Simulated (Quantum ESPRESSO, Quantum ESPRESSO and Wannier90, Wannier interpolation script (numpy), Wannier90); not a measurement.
## Strain and the Hall conductivities of NbN

How sensitive is the Hall response of NbN to the lattice?

Calculated with Quantum ESPRESSO and Wannier90; PBE, plane waves, spinors with spin–orbit coupling; Wannier interpolation.

Report form: the programs' logs are mostly left out.

## 1. Starting point

The structure is cubic, space group Fm-3m (No. 225). Conventional cell: a = 4.389 Å, b = 4.389 Å, c = 4.389 Å, α = 90.00°, β = 90.00°, γ = 90.00°. Nearest to Nb lie 6 N at 2.19 Å. Nearest to N lie 6 Nb at 2.19 Å. Farther neighbours and most contacts between anions are not listed.

The cell is taken from the Crystallography Open Database. 

## 2. The state with spin–orbit coupling, Quantum ESPRESSO

Without spin–orbit coupling the spin Hall conductivity of a non-magnetic crystal vanishes, so the run uses two-component states. It also sets the energy scale for the windows of the Wannier step.

scf.in

```
&control
  calculation = 'scf', prefix = 'w', outdir = './tmp', pseudo_dir = './pseudo'
/
&system
  ibrav = 0, nat = 2, ntyp = 2
  ecutwfc = 71
  occupations = 'smearing', smearing = 'fd', degauss = 0.003675
  nbnd = 31
  noncolin = .true., lspinorb = .true.
/
&electrons
  conv_thr = 1e-09, mixing_beta = 0.4, mixing_mode = 'plain', electron_maxstep = 100
/
CELL_PARAMETERS angstrom
 0.00000000 2.19450000 2.19450000
 2.19450000 0.00000000 2.19450000
 2.19450000 2.19450000 0.00000000
ATOMIC_SPECIES
 Nb 1.0 Nb.upf
 N 1.0 N.upf
ATOMIC_POSITIONS crystal
 Nb 0.50000000 0.50000000 0.50000000
 N 0.00000000 0.00000000 0.00000000
K_POINTS automatic
 8 8 8 0 0 0
```

Started as:

```console
OMP_NUM_THREADS=1 mpirun -n 4 pw.x -nk 4 -in scf.in > scf.out
```

The job ended after 6 s (4 MPI ranks of Intel Xeon 6975P-C (Granite Rapids), shared host; 23 s of CPU time).

This step gave:

```
Fermi energy : 20.90 eV
```

The run, held to time reversal, converged; its Fermi energy lies at 20.90 eV on this program's zero.

## 3. States on the Wannier mesh

This interface needs every point of a uniform mesh, without symmetry, and many empty states for the outer window.

nscf.in

```
&control
  calculation = 'nscf', prefix = 'w', outdir = './tmp', pseudo_dir = './pseudo', verbosity = 'low'
/
&system
  ibrav = 0, nat = 2, ntyp = 2
  ecutwfc = 71
  occupations = 'smearing', smearing = 'fd', degauss = 0.003675
  nbnd = 40
  noncolin = .true., lspinorb = .true.
  nosym = .true., noinv = .true.
/
&electrons
  conv_thr = 1e-09, mixing_beta = 0.4, mixing_mode = 'plain', electron_maxstep = 100, diago_full_acc = .true.
/
CELL_PARAMETERS angstrom
 0.00000000 2.19450000 2.19450000
 2.19450000 0.00000000 2.19450000
 2.19450000 2.19450000 0.00000000
ATOMIC_SPECIES
 Nb 1.0 Nb.upf
 N 1.0 N.upf
ATOMIC_POSITIONS crystal
 Nb 0.50000000 0.50000000 0.50000000
 N 0.00000000 0.00000000 0.00000000
K_POINTS crystal
125
 0.0000000000 0.0000000000 0.0000000000 0.00800000
 0.0000000000 0.0000000000 0.2000000000 0.00800000
 0.0000000000 0.0000000000 0.4000000000 0.00800000
 ... (the rest of the uniform mesh)
```

Started as:

```console
OMP_NUM_THREADS=1 mpirun -n 4 pw.x -nk 4 -in nscf.in > nscf.out
```

Run time: 20 s. Hardware: 4 MPI ranks.

## 4. The interface to Wannier90

Overlaps between neighbouring points give spreads and the position operator; the spin matrices serve the spin current.

pw2wan.in

```
&inputpp
  outdir = './tmp', prefix = 'w', seedname = 'w'
  write_mmn = .true., write_amn = .true., write_spn = .true., spn_formatted = .true.
/
```

Started as:

```console
OMP_NUM_THREADS=1 mpirun -n 4 pw2wannier90.x -in pw2wan.in > pw2wannier90.out
```

It took 7.7 s on 4 MPI ranks; 30 s of CPU time.

## 5. Wannier90

The subspace is chosen for smoothness across the zone with the frozen states kept; with no localisation steps the functions are the projections of the trial orbitals on that subspace.

w.win

```
num_wann = 20
num_bands = 32
exclude_bands = 1-8
dis_win_max = 44.71
dis_froz_max = 23.9
dis_num_iter = 40
dis_conv_tol = 1e-7
dis_mix_ratio = 0.8
num_iter = 0
conv_tol = 1e-6
conv_window = 4
num_print_cycles = 50
guiding_centres = true
spinors = true
spn_formatted = true
write_u_matrices = true
begin projections
f=0.500000,0.500000,0.500000:s;d
f=0.000000,0.000000,0.000000:s;p
end projections
begin unit_cell_cart
ang
 0.00000000 2.19450000 2.19450000
 2.19450000 0.00000000 2.19450000
 2.19450000 2.19450000 0.00000000
end unit_cell_cart
begin atoms_frac
Nb 0.50000000 0.50000000 0.50000000
N 0.00000000 0.00000000 0.00000000
end atoms_frac
mp_grid = 5 5 5
begin kpoints
 0.0000000000 0.0000000000 0.0000000000
 0.0000000000 0.0000000000 0.2000000000
 0.0000000000 0.0000000000 0.4000000000
 ... (the rest of the uniform mesh)
end kpoints
```

Started as:

```console
OMP_NUM_THREADS=1 mpirun -n 4 wannier90.x w > wannier90.out
```

Numbers from this step:

```
gauge-invariant spread : 19.87 Å²
diagonal spread        : 7.36e-5 Å²
off-diagonal spread    : 3.484 Å²
total spread           : 23.36 Å²
```

Interpolated by postw90 (geninterp) along a path through the zone, the model misses the run's bands near the Fermi energy by 47 meV r.m.s. (151 meV at most).

## 6. Berry-phase sums

The spin Berry curvature peaks sharply where spin–orbit coupling splits states near the Fermi energy, so the sum is repeated on finer meshes, and a temperature smooths the occupation step.

A script takes Wannier90's subspace and gauge as they are, with no iterations of its own, and reads the exact spin matrices. Pairs of states closer than 0.02 eV are damped in the spin and orbital sums (the key broadening serves the optics alone). Meshes are rounded to multiples of the Wannier mesh, and the results are averaged over the point group, which imposes its zeros and equalities. 

berry.in

```
seed = w
model = wannier90
reduce_mesh = true
fermi_energy = 20.90272
temperature = 300
threads = 4
electrons = 10
meshes = 40 40 40  85 85 85  125 125 125
outer_window = 3.04 44.71
frozen_window = 3.04 23.9
broadening = 0.2
```

Started as:

```console
python berry.py berry.in
```

Elapsed: 24 s, on 4 threads; peak memory 0.23 GiB; 92 s of CPU time.

The model follows the run's bands within 1.5 eV of the Fermi energy to 47 meV r.m.s. and 151 meV at worst, inside the 50 and 400 meV that were set as limits.

On the meshes from coarse to fine the spin Hall component z:xy at 300 K reads -138, -165 and -156 (hbar/e) S/cm. The last step changes it by about 5 %.

T = 300 K, mesh [125, 125, 125]. Spin Hall conductivity, z:xy = x:yz = y:zx against shift of the Fermi energy, zero at the neutral filling:

shift of the Fermi energy (eV), spin Hall conductivity, z:xy = x:yz = y:zx ((hbar/e) S/cm) and a bar from the least value:
```
    -1.50         33 ##############################
    -1.40         21 #############################
    -1.35         14 #############################
    -1.25          0 ############################
    -1.20         -9 ###########################
    -1.10        -29 ##########################
    -1.00        -53 #########################
    -0.95        -64 ########################
    -0.85        -86 #######################
    -0.75       -100 ######################
    -0.70       -103 ######################
    -0.60       -104 #####################
    -0.55       -104 #####################
    -0.45       -101 ######################
    -0.35        -98 ######################
    -0.30        -97 ######################
    -0.20        -98 ######################
    -0.10       -116 #####################
    -0.05       -137 ###################
     0.00       -156 ##################
     0.05       -165 ##################
     0.10       -172 #################
     0.20       -191 ################
     0.30       -217 ##############
     0.35       -226 ##############
     0.45       -242 #############
     0.55       -282 ##########
     0.60       -321 ########
     0.70       -449 
     0.75       -393 ###
     0.85       -257 ############
     0.95       -303 #########
     1.00       -344 #######
     1.10       -415 ##
     1.20       -440 #
     1.25       -442 
     1.35       -393 ###
     1.40       -376 #####
     1.50       -366 #####
```

## 7. Self-consistent run, Quantum ESPRESSO

The cell is changed (axial strain -0.040, counted from the unstrained cell), and the chain is run anew.

The cell differs from the one that the last finished run ended in (a 3.103 → 3.075 Å, b 3.103 → 3.075 Å, c 3.103 → 3.167 Å, α 60.0 → 59.0°, β 60.0 → 59.0°, γ 60.0 → 62.0°).

Changes to scf.in since step 2:

```diff
@@ -14,5 +14,5 @@
 CELL_PARAMETERS angstrom
- 0.00000000 2.19450000 2.19450000
- 2.19450000 0.00000000 2.19450000
- 2.19450000 2.19450000 0.00000000
+ 0.00000000 2.23975218 2.10672000
+ 2.23975218 0.00000000 2.10672000
+ 2.23975218 2.23975218 0.00000000
 ATOMIC_SPECIES
```

Started as:

```console
OMP_NUM_THREADS=1 mpirun -n 4 pw.x -nk 4 -in scf.in > scf.out
```

It took 11 s on 4 MPI ranks; 45 s of CPU time.

Numbers from this step:

```yaml
fermi_energy: 20.85 eV
```

The run, held to time reversal, converged; its Fermi energy lies at 20.85 eV on this program's zero.

## 8. Wannier90

Wannier90 is run for this member, with no localisation steps.

Changes to w.win since step 5:

```diff
@@ -3,4 +3,4 @@
 exclude_bands = 1-8
-dis_win_max = 44.71
-dis_froz_max = 23.9
+dis_win_max = 44.13
+dis_froz_max = 23.85
 dis_num_iter = 40
@@ -22,5 +22,5 @@
 ang
- 0.00000000 2.19450000 2.19450000
- 2.19450000 0.00000000 2.19450000
- 2.19450000 2.19450000 0.00000000
+ 0.00000000 2.23975218 2.10672000
+ 2.23975218 0.00000000 2.10672000
+ 2.23975218 2.23975218 0.00000000
 end unit_cell_cart
```

Started as:

```console
OMP_NUM_THREADS=1 mpirun -n 4 wannier90.x w > wannier90.out
```

Read from the output:

| Property | Result |
| --- | --- |
| gauge-invariant spread | 19.87 Å² |
| diagonal spread | 4.48e-5 Å² |
| off-diagonal spread | 3.501 Å² |
| total spread | 23.37 Å² |

Interpolated by postw90 (geninterp) along a path through the zone, the model misses the run's bands near the Fermi energy by 38 meV r.m.s. (137 meV at most).

## 9. Berry-phase sums

The same sums are made on Wannier90's model.

berry.in

```
seed = w
model = wannier90
reduce_mesh = true
fermi_energy = 20.85337
temperature = 300
threads = 4
electrons = 10
meshes = 30 30 30  65 65 65  100 100 100
outer_window = 3.02 44.13
frozen_window = 3.02 23.85
broadening = 0.2
```

Started as:

```console
python berry.py berry.in
```

Run time: 23 s. Hardware: 4 threads; peak memory 0.22 GiB; 84 s of CPU time.

Counting electrons on the dense mesh moves the Fermi energy by +38 meV from the typed one; the mesh and smearing of the self-consistent run and the miss of the model all enter. All sums of the script use the moved value.

The model follows the run's bands within 1.5 eV of the Fermi energy to 38 meV r.m.s. and 137 meV at worst, inside the 50 and 400 meV that were set as limits.

On the meshes from coarse to fine the spin Hall component z:xy at 300 K reads -275, -300 and -277 (hbar/e) S/cm. The last step changes it by about 8 %.

## 10. The other members

The remaining members follow the same steps, on meshes that follow the cell. Their meshes and the values on the three meshes of the zone sum are listed; a run whose values don't stand shows the reason.

```csv
run,SCF mesh,Wannier mesh,finest sum,spin Hall value on the three meshes
axial strain -0.030,8×8×8,5×5×5,100×100×100,"-240, -240, -231"
axial strain -0.020,8×8×8,5×5×5,100×100×100,"-221, -190, -202"
axial strain -0.010,8×8×8,5×5×5,100×100×100,"-186, -204, -189"
axial strain +0.010,8×8×8,5×5×5,100×100×100,the model missed its limits
axial strain +0.020,8×8×8,5×5×5,100×100×100,"-121, -88, -114"
axial strain +0.030,8×8×8,5×5×5,100×100×100,"-135, -126, -134"
axial strain +0.040,8×8×8,5×5×5,100×100×100,the model missed its limits
```

## 11. Side by side

```csv
run,spin Hall conductivity ((hbar/e) S/cm),"miss along the path near the Fermi energy, r.m.s. (eV)"
unstrained,-156,0.0467
axial strain -0.040,-277,0.038
axial strain -0.030,-231,0.0393
axial strain -0.020,-202,0.0382
axial strain -0.010,-189,0.0405
axial strain +0.020,-114,0.0483
axial strain +0.030,-134,0.049
```

The runs together, line z:xy. The spin Hall conductivity, z:xy by shift of the Fermi energy, zero at the neutral filling; values in (hbar/e) S/cm:

```csv
shift of the Fermi energy (eV),unstrained,axial strain -0.040,axial strain -0.030,axial strain -0.020,axial strain -0.010,axial strain +0.020
-1.50,32.8,-51.2,-38,-21.1,-4.8,26
-1.35,14.4,-60.2,-40.9,-30.4,-15,8.5
-1.20,-9.2,-63.1,-53.8,-45.3,-31,-12.8
-1.05,-40.3,-87.8,-80.5,-66.8,-56.7,-50.5
-0.90,-75.3,-134,-117,-106,-97.8,-90.8
-0.75,-99.9,-160,-149,-141,-133,-116
-0.60,-104,-167,-156,-149,-143,-106
-0.45,-101,-177,-158,-147,-141,-82.9
-0.30,-96.6,-219,-179,-151,-138,-76
-0.15,-103,-233,-215,-184,-152,-87.8
0.00,-156,-277,-231,-202,-189,-114
0.15,-182,-318,-277,-232,-212,-158
0.30,-217,-338,-314,-292,-255,-140
0.45,-242,-388,-363,-340,-293,-130
0.60,-321,-344,-438,-436,-378,-132
0.75,-393,-312,-318,-317,-354,-226
0.90,-263,-311,-256,-224,-217,-328
1.05,-386,-280,-277,-304,-312,-402
1.20,-440,-346,-368,-371,-374,-446
1.35,-393,-321,-325,-322,-320,-370
1.50,-366,-292,-312,-322,-326,-355
```

The three components z:xy, x:yz and y:zx, in (ħ/e) S/cm:

```csv
run,z:xy,x:yz,y:zx
unstrained,-156,-156,-156
axial strain -0.040,-277,-128,-152
axial strain -0.030,-231,-132,-150
axial strain -0.020,-202,-134,-140
axial strain -0.010,-189,-119,-146
axial strain +0.020,-114,-207,-158
axial strain +0.030,-134,-212,-163
```

## 12. A fit, tried on a run left out

If no state crosses the Fermi energy abruptly, the value should move smoothly with the strain ε, and a parabola σ = c0 + c1 ε + c2 ε² should hold the slope and its change. Runs flagged as in doubt, or whose last mesh step exceeds 10 %, are not used. The run “unstrained” is left out of the fit.

```csv
ε,computed ((hbar/e) S/cm),fit,residual
-0.040,-277,-276,-1
-0.030,-231,-234,3
-0.020,-202,-200,-2
0.030,-134,-134,0
```

Least squares gives c0 = -152.6, c1 = 1670 and c2 = -35140 (hbar/e) S/cm, with an r.m.s. residual of 2.0. At ε = 0.000 the fit gives (-152.6) + (1670) × (0.000) + (-35140) × (0.000)² = -153, and the run left out has -156.

## 13. Results

* spin Hall conductivity z:xy, unstrained: -156 (hbar/e) S/cm
* spin Hall conductivity z:xy, axial strain -0.040: -277 (hbar/e) S/cm
* spin Hall conductivity z:xy, axial strain -0.030: -231 (hbar/e) S/cm
* spin Hall conductivity z:xy, axial strain -0.020: -202 (hbar/e) S/cm
* spin Hall conductivity z:xy, axial strain -0.010: -189 (hbar/e) S/cm, in doubt
* spin Hall conductivity z:xy, axial strain +0.020: -114 (hbar/e) S/cm, in doubt
* spin Hall conductivity z:xy, axial strain +0.030: -134 (hbar/e) S/cm

**Reading.** The component that moves most, z:xy, spans -277 to -114 (ħ/e) S/cm over the 7 runs whose values stand. Atoms moved with the cell and were not relaxed. The fit misses the run left out by 3 (hbar/e) S/cm, against a spread of 143 over the series. All runs share the errors of the recipe, which such a test can't show. In doubt for axial strain -0.010: the spin Hall value (not converged in the mesh). In doubt for axial strain +0.020: the spin Hall value (not converged in the mesh). Axial strain changes the main axis by the stated share at fixed volume. Only the intrinsic part is computed; wherever there are carriers, scattering adds side-jump and skew parts of either sign.

[Logs and program files are shortened in this print: banners, set-up blocks, solver, clock and traceback lines can be left out without a mark of their own.]

[Logs are printed without paths, hosts, clocks, repeated set-up lines and the standing remarks that a program may print on its own settings, such as how far it seeks lower states.]

[Hosts, paths, dates, database ids (printed as entryN), source tags and the programs' standing remarks are cut or masked in the printed files.]

[Where a cell is said to come from a database of computed structures, the database is the Materials Project.]

[Lattice constants of own cells that a recipe calls measured were typed without a cited source.]

[This study's Quantum ESPRESSO runs used version 7.5.]
